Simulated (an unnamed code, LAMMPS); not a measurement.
## An extra electron or hole in Ga2O3 with crystalline order left by the classical run (95 atoms)

Aim: add and remove one electron in Ga2O3 with crystalline order left by the classical run (95 atoms), with atoms held and relaxed, and read trapping energy and localisation.

Program: the unnamed code. Level of theory: Kohn-Sham DFT, r2SCAN, PAW (set soft_1), plane waves. Results are calculated unless marked as measured.

**1. Set-up**

The cell holds 95 atoms: 38 Ga and 57 O. Cell: a = 10.077 Å, b = 10.077 Å, c = 10.077 Å, α = 90.0°, β = 90.0°, γ = 90.0°. 95 atoms (38 Fe, 57 O) placed at random at 4.97 g/cm³, melted at 5000 K for 10 ps at fixed volume with the Morse and Coulomb pair potential with partial charges (Pedone, Malavasi, Menziani, Cormack and Segre, J. Phys. Chem. B 110, 11780 (2006)). Quenched from 5000 K to 300 K at 50 K/ps and fixed volume, held 5 ps, then minimised at fixed cell. Then Fe was replaced by Ga and the cell scaled by 1.003 (the potential has no terms for the new elements, so the cell is a start for a DFT relaxation).

What the set-up can't give: The quench rate of 50 K/ps far exceeds what a furnace or splat quench reaches, so expect more defects and frozen-in strain than in a real sample. The starting topology of bonds comes from the classical model, and needn't be the one that DFT or experiment would give. Sampling is at Γ alone, for a cell whose shortest periodic width is 10 Å.

**2. Single point at the start**

A single point comes first, to see the forces before anything moves.

File input.yaml:

```yaml
crystal:
  lattice:
    - [10.07704, 0.0, 0.0]
    - [0.0, 10.07704, 0.0]
    - [0.0, 0.0, 10.07704]
  atoms:
    - { symbol: Ga, position: [0.2301, 0.85013, 0.32394] }
    - { symbol: Ga, position: [0.09649, 0.33002, 0.91268] }
    - { symbol: Ga, position: [0.7654, 0.59838, 0.44118] }
    - { symbol: Ga, position: [0.3599, 0.60255, 0.1907] }
    - { symbol: Ga, position: [0.84792, 0.59915, 0.80346] }
    - { symbol: Ga, position: [0.29975, 0.30662, 0.68074] }
    - { symbol: Ga, position: [0.86592, 0.85331, 0.26846] }
    - { symbol: Ga, position: [0.59069, 0.38353, 0.26614] }
    - { symbol: Ga, position: [0.69438, 0.6458, 0.1108] }
    - { symbol: Ga, position: [0.1421, 0.58052, 0.77515] }
    - { symbol: Ga, position: [0.46828, 0.92239, 0.14862] }
    - { symbol: Ga, position: [0.28508, 0.03636, 0.87912] }
    - { symbol: Ga, position: [0.11671, 0.0828, 0.58864] }
    - { symbol: Ga, position: [0.56214, 0.21119, 0.94752] }
    - { symbol: Ga, position: [0.61831, 0.74103, 0.70359] }
    - { symbol: Ga, position: [0.90885, 0.35149, 0.33916] }
    - { symbol: Ga, position: [0.86063, 0.12919, 0.78758] }
    - { symbol: Ga, position: [0.41851, 0.56108, 0.49701] }
    - { symbol: Ga, position: [0.98011, 0.35356, 0.62124] }
    - { symbol: Ga, position: [0.62925, 0.372, 0.62409] }
    - { symbol: Ga, position: [0.09544, 0.81933, 0.03975] }
    - { symbol: Ga, position: [0.83544, 0.37705, 0.04798] }
    - { symbol: Ga, position: [0.39567, 0.74825, 0.89779] }
    - { symbol: Ga, position: [0.98152, 0.09708, 0.05154] }
    - { symbol: Ga, position: [0.7396, 0.9037, 0.9522] }
    - { symbol: Ga, position: [0.99073, 0.85442, 0.74702] }
    - { symbol: Ga, position: [0.00306, 0.58856, 0.1821] }
    - { symbol: Ga, position: [0.77118, 0.09979, 0.51564] }
    - { symbol: Ga, position: [0.42561, 0.12042, 0.4142] }
    - { symbol: Ga, position: [0.05229, 0.09866, 0.31483] }
    - { symbol: Ga, position: [0.31479, 0.82531, 0.61786] }
    - { symbol: Ga, position: [0.21132, 0.35705, 0.39006] }
    - { symbol: Ga, position: [0.07006, 0.61171, 0.47825] }
    - { symbol: Ga, position: [0.53469, 0.04207, 0.68926] }
    - { symbol: Ga, position: [0.55759, 0.84921, 0.41666] }
    - { symbol: Ga, position: [0.72441, 0.12459, 0.23009] }
    - { symbol: Ga, position: [0.44307, 0.47025, 0.89951] }
    - { symbol: Ga, position: [0.32715, 0.192, 0.13756] }
    - { symbol: O, position: [0.78438, 0.79007, 0.80953] }
    - { symbol: O, position: [0.16012, 0.45348, 0.57062] }
    - { symbol: O, position: [0.53446, 0.63043, 0.83748] }
    - { symbol: O, position: [0.43392, 0.42643, 0.62414] }
    - { symbol: O, position: [0.15956, 0.71315, 0.19163] }
    - { symbol: O, position: [0.41866, 0.77427, 0.27086] }
    - { symbol: O, position: [0.89525, 0.46805, 0.49429] }
    - { symbol: O, position: [0.92801, 0.01815, 0.6462] }
    - { symbol: O, position: [0.94763, 0.70786, 0.3669] }
    - { symbol: O, position: [0.17151, 0.15438, 0.98874] }
    - { symbol: O, position: [0.69717, 0.74692, 0.3268] }
    - { symbol: O, position: [0.09786, 0.2224, 0.72473] }
    - { symbol: O, position: [0.78597, 0.00399, 0.10128] }
    - { symbol: O, position: [0.38752, 0.15185, 0.77066] }
    - { symbol: O, position: [0.90914, 0.23632, 0.93127] }
    - { symbol: O, position: [0.92714, 0.21751, 0.19432] }
    - { symbol: O, position: [0.77363, 0.53656, 0.96631] }
    - { symbol: O, position: [0.81314, 0.48788, 0.22759] }
    - { symbol: O, position: [0.2766, 0.20953, 0.51301] }
    - { symbol: O, position: [0.01136, 0.69504, 0.6439] }
    - { symbol: O, position: [0.46165, 0.06795, 0.02577] }
    - { symbol: O, position: [0.05219, 0.71296, 0.8929] }
    - { symbol: O, position: [0.8083, 0.25451, 0.65025] }
    - { symbol: O, position: [0.07127, 0.47265, 0.32012] }
    - { symbol: O, position: [0.46756, 0.88484, 0.77461] }
    - { symbol: O, position: [0.98122, 0.46214, 0.77886] }
    - { symbol: O, position: [0.23787, 0.71631, 0.47195] }
    - { symbol: O, position: [0.54892, 0.53805, 0.15986] }
    - { symbol: O, position: [0.28757, 0.68777, 0.74093] }
    - { symbol: O, position: [0.12946, 0.97135, 0.43657] }
    - { symbol: O, position: [0.96346, 0.9726, 0.90522] }
    - { symbol: O, position: [0.59348, 0.34476, 0.82037] }
    - { symbol: O, position: [0.50121, 0.71818, 0.54944] }
    - { symbol: O, position: [0.18315, 0.2304, 0.25472] }
    - { symbol: O, position: [0.33958, 0.49148, 0.34271] }
    - { symbol: O, position: [0.40922, 0.32241, 0.02023] }
    - { symbol: O, position: [0.85327, 0.01642, 0.36212] }
    - { symbol: O, position: [0.73828, 0.25509, 0.36857] }
    - { symbol: O, position: [0.24646, 0.41971, 0.82847] }
    - { symbol: O, position: [0.56977, 0.17521, 0.55793] }
    [... 11 atom lines left out ...]
    - { symbol: O, position: [0.58274, 0.0056, 0.29956] }
    - { symbol: O, position: [0.0459, 0.95882, 0.1737] }
    - { symbol: O, position: [0.27622, 0.87817, 0.98622] }
    - { symbol: O, position: [0.59222, 0.81112, 0.04398] }
    - { symbol: O, position: [0.45879, 0.24867, 0.28346] }
    - { symbol: O, position: [0.02718, 0.44884, 0.04965] }
kpoints:
  mp_grid: { grid: [1, 1, 1] }
hamiltonian:
  xc: r2scan
  pseudopotentials: { kind: paw, paw: { folder: soft_1 } }
scf:
  occupations: { method: fixed }
output:
  forces: true
```

Command:

```bash
$ dft run input.yaml --threads 8 --pin off --max-ram 15872MiB --backend cpu --events-out ev --progress --plain --runs-dir out
```

Numbers of over 12 decimals in the logs are rounded to 6 here.

The log of the run:

```text
[...]
Pseudopotentials: kind: paw
Pseudopotential: Ga, paw, valence charge 13, recommended cutoff 500 eV (meta_gga), soft_1/Ga.paw
Pseudopotential: O, paw, valence charge 6, recommended cutoff 500 eV (meta_gga), soft_1/O.paw
[... 6 lines on functional and potentials left out ...]
Crystal: 95 atoms, lattice volume = 1023.291 Å³
Basis set: ecut = 500 eV, 25821 PW (Γ), exchange–correlation on 300×300×300 points (64 copies of the dense FFT grid, shifted against one another)
Bands: 513, of which v1, the nominal top of the filled ones, is band 418 counted from 1 (417 counted from 0)
Symmetry: 1 space group operations
Space group: P1 (ITA 1), of the structure as read, at distance tolerance 1.0e-4 Å
k-points: 1
[... 7 lines on functional and potentials left out ...]
Initial density: superposition of atomic densities (chi_scale 0.1, normalization cell, long waves kept (reshape's long-wave potential 0.12 eV rms))
Initial wavefunctions: pseudopotential atomic-orbital guess
[...]
SCF iter   1: F=—  HF=-176486.156765 eV  |F-HF|=—  |Δ(HF+E_count)|=         —  Δρ=1.26e-1  dr2=7.37e1  dr2_τ=4.57e0  ethr=3.10e-3  ⟨swp⟩=4.0  Hψ=1326  notcnv=0  defer=88
preconditioner: auto → Resta (q_TF=auto, 2.638 Å⁻¹)  ε∞=4.1  [insulator: Δε(μ)=1.984 eV  Ē_g=19.135 eV  n_scr=304 (ndim 8)  ℏωp=33.6 eV  f_vac=0.010  ε∞_Penn≈4.1]
[...]
SCF iter  11: F=—  HF=-176468.488283 eV  |F-HF|=—  |Δ(HF+E_count)|=   7.34e-7  Δρ=5.17e-6  dr2=2.99e-7  dr2_τ=2.10e-8  ethr=6.65e-10  ⟨swp⟩=2.0  Hψ=844  notcnv=0  defer=87
SCF iter  12: F=-176468.488283 eV  HF=-176468.488283 eV  |F-HF|=1.02e-8  |Δ(HF+E_count)|=   7.26e-8  Δρ=2.32e-6  dr2=5.50e-8  dr2_τ=4.09e-9  ethr=1.20e-11  ⟨swp⟩=4.0  Hψ=1479  notcnv=0
SCF 1 converged in 12 iterations: F = -176468.488283 eV  dr2 = 5.50e-8
[...]
SCF converged after 12 iterations
Free energy (F): -176468.488283 eV
Harris-Foulkes:  -176468.488283 eV  (|F-HF|=1.02e-8)
Internal energy: -176468.488283 eV  (E = F + TS)
E sigma→0 (E₀):  -176468.488283 eV
Fermi energy:    7.838387 eV
--- Per-component energies (eV) ---
[...]
Σ components = -176468.488283   (vs F -176468.488283, Δ=0.00e0)
--- Forces (eV/Å), atoms counted from 1 ---
  atom   1  Ga     0.67279201     0.14590634     0.29426812
  atom   2  Ga    -0.13792244    -0.31169474     0.14205001
  atom   3  Ga     0.20901645     0.09946165    -0.19031006
  atom   4  Ga     1.02911273     0.72613986    -0.19865069
[...]
atom  95  O     -0.61341648    -0.57492471    -0.35880362
  max |Σ_I F_I| component: 3.74e-5 eV/Å
```

Run time: 36 s. Hardware: 8 threads of Intel Xeon Platinum 8259CL at 2.50GHz (Skylake/Cascade Lake), shared host; peak memory 3.2 GiB.

Reading the cycles: dr2 is the Hartree energy of the density residual (eV), the measure of convergence; HF is the Harris–Foulkes estimate of the energy, which meets the free energy F at convergence.

The r.m.s. force at the start is 0.38 eV/Å.

**3. Relaxation**

The atoms are relaxed in the fixed cell, aiming at the force tolerance of the input.

File input.yaml:

```yaml
crystal:
  lattice:
    - [10.07704, 0.0, 0.0]
    - [0.0, 10.07704, 0.0]
    - [0.0, 0.0, 10.07704]
  atoms:
    [... the 95 atom lines of step 2 ...]
kpoints:
  mp_grid: { grid: [1, 1, 1] }
hamiltonian:
  xc: r2scan
  pseudopotentials: { kind: paw, paw: { folder: soft_1 } }
scf:
  occupations: { method: fixed }
output:
  forces: true
relax:
  f_tol: 0.05
  max_steps: 120
```

The log of the run:

```text
[...]
Crystal: 95 atoms, lattice volume = 1023.291 Å³
Basis set: ecut = 500 eV, 25821 PW (Γ), exchange–correlation on 300×300×300 points (64 copies of the dense FFT grid, shifted against one another)
Bands: 513, of which v1, the nominal top of the filled ones, is band 418 counted from 1 (417 counted from 0)
Symmetry: 1 space group operations
[...]
k-points: 1
[...]
SCF iter   1: F=—  HF=-176486.156764 eV  |F-HF|=—  |Δ(HF+E_count)|=         —  Δρ=1.26e-1  dr2=7.37e1  dr2_τ=4.57e0  ethr=3.10e-3  ⟨swp⟩=4.0  Hψ=1326  notcnv=0  defer=88
[...]
SCF iter   8: F=—  HF=-176468.488273 eV  |F-HF|=—  |Δ(HF+E_count)|=   1.60e-4  Δρ=9.60e-5  dr2=9.45e-5  dr2_τ=4.83e-6  ethr=1.17e-7  ⟨swp⟩=2.0  Hψ=841  notcnv=0  defer=93
SCF iter   9: F=-176468.488279 eV  HF=-176468.488282 eV  |F-HF|=3.41e-6  |Δ(HF+E_count)|=   9.07e-6  Δρ=3.37e-5  dr2=1.10e-5  dr2_τ=9.58e-7  ethr=7.48e-9  ⟨swp⟩=3.0  Hψ=1352  notcnv=0
SCF 1 converged in 9 iterations: F = -176468.488279 eV  dr2 = 1.10e-5
[...]
relax step   1: F+E_penalty+E_count = -176468.48827881 eV  Δ(F+E_penalty+E_count) = +0.000e0 eV  max|allowed force component| = 1.188e0 eV/Å  Δτ_max = 0.0000 Å  (9 SCF iters, dr2 threshold 6.25e-5 eV, accepted)
[...]
relax step   2: F+E_penalty+E_count = -176470.14946496 eV  Δ(F+E_penalty+E_count) = -1.661e0 eV  max|allowed force component| = 7.516e-1 eV/Å  Δτ_max = 0.1440 Å  (7 SCF iters, dr2 threshold 8.82e-5 eV, accepted)
[...]
relax step   3: F+E_penalty+E_count = -176471.73409334 eV  Δ(F+E_penalty+E_count) = -1.585e0 eV  max|allowed force component| = 7.217e-1 eV/Å  Δτ_max = 0.1617 Å  (8 SCF iters, dr2 threshold 3.53e-5 eV, accepted)
relax step   4: F+E_penalty+E_count = -176473.23139263 eV  Δ(F+E_penalty+E_count) = -1.497e0 eV  max|allowed force component| = 4.586e-1 eV/Å  Δτ_max = 0.2000 Å  (7 SCF iters, dr2 threshold 1.00e-4 eV, accepted)
relax step   5: F+E_penalty+E_count = -176474.04436686 eV  Δ(F+E_penalty+E_count) = -8.130e-1 eV  max|allowed force component| = 2.409e-1 eV/Å  Δτ_max = 0.2000 Å  (7 SCF iters, dr2 threshold 8.49e-5 eV, accepted)
relax step   6: F+E_penalty+E_count = -176474.34766331 eV  Δ(F+E_penalty+E_count) = -3.033e-1 eV  max|allowed force component| = 1.678e-1 eV/Å  Δτ_max = 0.2000 Å  (8 SCF iters, dr2 threshold 1.60e-5 eV, accepted)
relax step   7: F+E_penalty+E_count = -176474.43974793 eV  Δ(F+E_penalty+E_count) = -9.208e-2 eV  max|allowed force component| = 2.307e-1 eV/Å  Δτ_max = 0.2000 Å  (8 SCF iters, dr2 threshold 7.77e-6 eV, accepted)
relax step   8: F+E_penalty+E_count = -176474.52907038 eV  Δ(F+E_penalty+E_count) = -8.932e-2 eV  max|allowed force component| = 2.928e-1 eV/Å  Δτ_max = 0.1933 Å  (7 SCF iters, dr2 threshold 2.58e-5 eV, accepted)
relax step   9: F+E_penalty+E_count = -176474.72411688 eV  Δ(F+E_penalty+E_count) = -1.950e-1 eV  max|allowed force component| = 7.628e-2 eV/Å  Δτ_max = 0.2000 Å  (7 SCF iters, dr2 threshold 8.57e-5 eV, accepted)
relax step  10: F+E_penalty+E_count = -176474.76010772 eV  Δ(F+E_penalty+E_count) = -3.599e-2 eV  max|allowed force component| = 1.824e-1 eV/Å  Δτ_max = 0.2000 Å  (10 SCF iters, accepted)
relax step  11: F+E_penalty+E_count = -176474.69477087 eV  Δ(F+E_penalty+E_count) = +6.534e-2 eV  max|allowed force component| = 9.063e-1 eV/Å  Δτ_max = 0.1901 Å  (10 SCF iters, rejected (line search))
relax step  12: F+E_penalty+E_count = -176474.81186921 eV  Δ(F+E_penalty+E_count) = -5.176e-2 eV  max|allowed force component| = 1.258e-1 eV/Å  Δτ_max = 0.0950 Å  (10 SCF iters, accepted)
relax step  13: F+E_penalty+E_count = -176474.85378453 eV  Δ(F+E_penalty+E_count) = -4.192e-2 eV  max|allowed force component| = 7.112e-2 eV/Å  Δτ_max = 0.1000 Å  (7 SCF iters, dr2 threshold 7.53e-6 eV, accepted)
relax step  14: F+E_penalty+E_count = -176474.88360939 eV  Δ(F+E_penalty+E_count) = -2.982e-2 eV  max|allowed force component| = 9.557e-2 eV/Å  Δτ_max = 0.1500 Å  (10 SCF iters, accepted)
relax step  15: F+E_penalty+E_count = -176474.87081128 eV  Δ(F+E_penalty+E_count) = +1.280e-2 eV  max|allowed force component| = 2.633e-1 eV/Å  Δτ_max = 0.2000 Å  (8 SCF iters, dr2 threshold 2.92e-6 eV, rejected (line search))
relax step  16: F+E_penalty+E_count = -176474.88132396 eV  Δ(F+E_penalty+E_count) = +2.285e-3 eV  max|allowed force component| = 9.852e-2 eV/Å  Δτ_max = 0.0272 Å  (9 SCF iters, rejected (line search))
[...]
relax step  17: F+E_penalty+E_count = -176474.88701054 eV  Δ(F+E_penalty+E_count) = -3.401e-3 eV  max|allowed force component| = 4.767e-2 eV/Å  Δτ_max = 0.0136 Å  (8 SCF iters, accepted)
[...]
SCF iter   2: F=-176474.887011 eV  HF=-176474.887011 eV  |F-HF|=6.69e-10  |Δ(HF+E_count)|=   9.87e-9  Δρ=7.82e-7  dr2=5.64e-9  dr2_τ=1.07e-9  ethr=6.35e-12  ⟨swp⟩=3.0  Hψ=1341  notcnv=0
SCF 18 converged in 2 iterations: F = -176474.887011 eV  dr2 = 5.64e-9
SCF converged after 2 iterations
Free energy (F): -176474.887011 eV
[...]
Internal energy: -176474.887011 eV  (E = F + TS)
E sigma→0 (E₀):  -176474.887011 eV
Fermi energy:    8.025117 eV
[...]
Σ components = -176474.887011   (vs F -176474.887011, Δ=0.00e0)
--- Forces (eV/Å), atoms counted from 1 ---
  atom   1  Ga    -0.00056414    -0.00573974    -0.01445689
  atom   2  Ga     0.01191050     0.00929682     0.01300553
  atom   3  Ga     0.00199365    -0.00804387    -0.00934234
  atom   4  Ga     0.00219059     0.00991006     0.00253389
[...]
atom  95  O     -0.00745182     0.00530122     0.00808149
  max |Σ_I F_I| component: 7.98e-5 eV/Å
--- Relaxed structure (17 steps of the walk, 14 accepted, 0 SCFs on fresh bases) ---
  F+E_penalty+E_count = -176474.88701054 eV   max|allowed force component| = 4.767e-2 eV/Å
  atoms:
    - { symbol: Ga, position: [0.275989, 0.897983, 0.361528] }
    - { symbol: Ga, position: [0.087534, 0.324040, 0.900331] }
    - { symbol: Ga, position: [0.764735, 0.587993, 0.473851] }
    - { symbol: Ga, position: [0.357686, 0.616933, 0.198978] }
[...]
- { symbol: O, position: [0.00840921, 0.436579, 0.034019] }
```

It took 6.6 min on 8 threads; peak memory 3.2 GiB; 48 min of CPU time.

The relaxation converged after 17 steps, 6.40 eV below its start, with a largest force component of 0.048 eV/Å.

(Part 1 of 4 ends here.)

[Logs are printed without paths, hosts, clocks, repeated set-up lines and the standing remarks that a program may print on its own settings, such as how far it seeks lower states.]

[Hosts, paths, dates, database ids (printed as entryN), source tags and the programs' standing remarks are cut or masked in the printed files.]
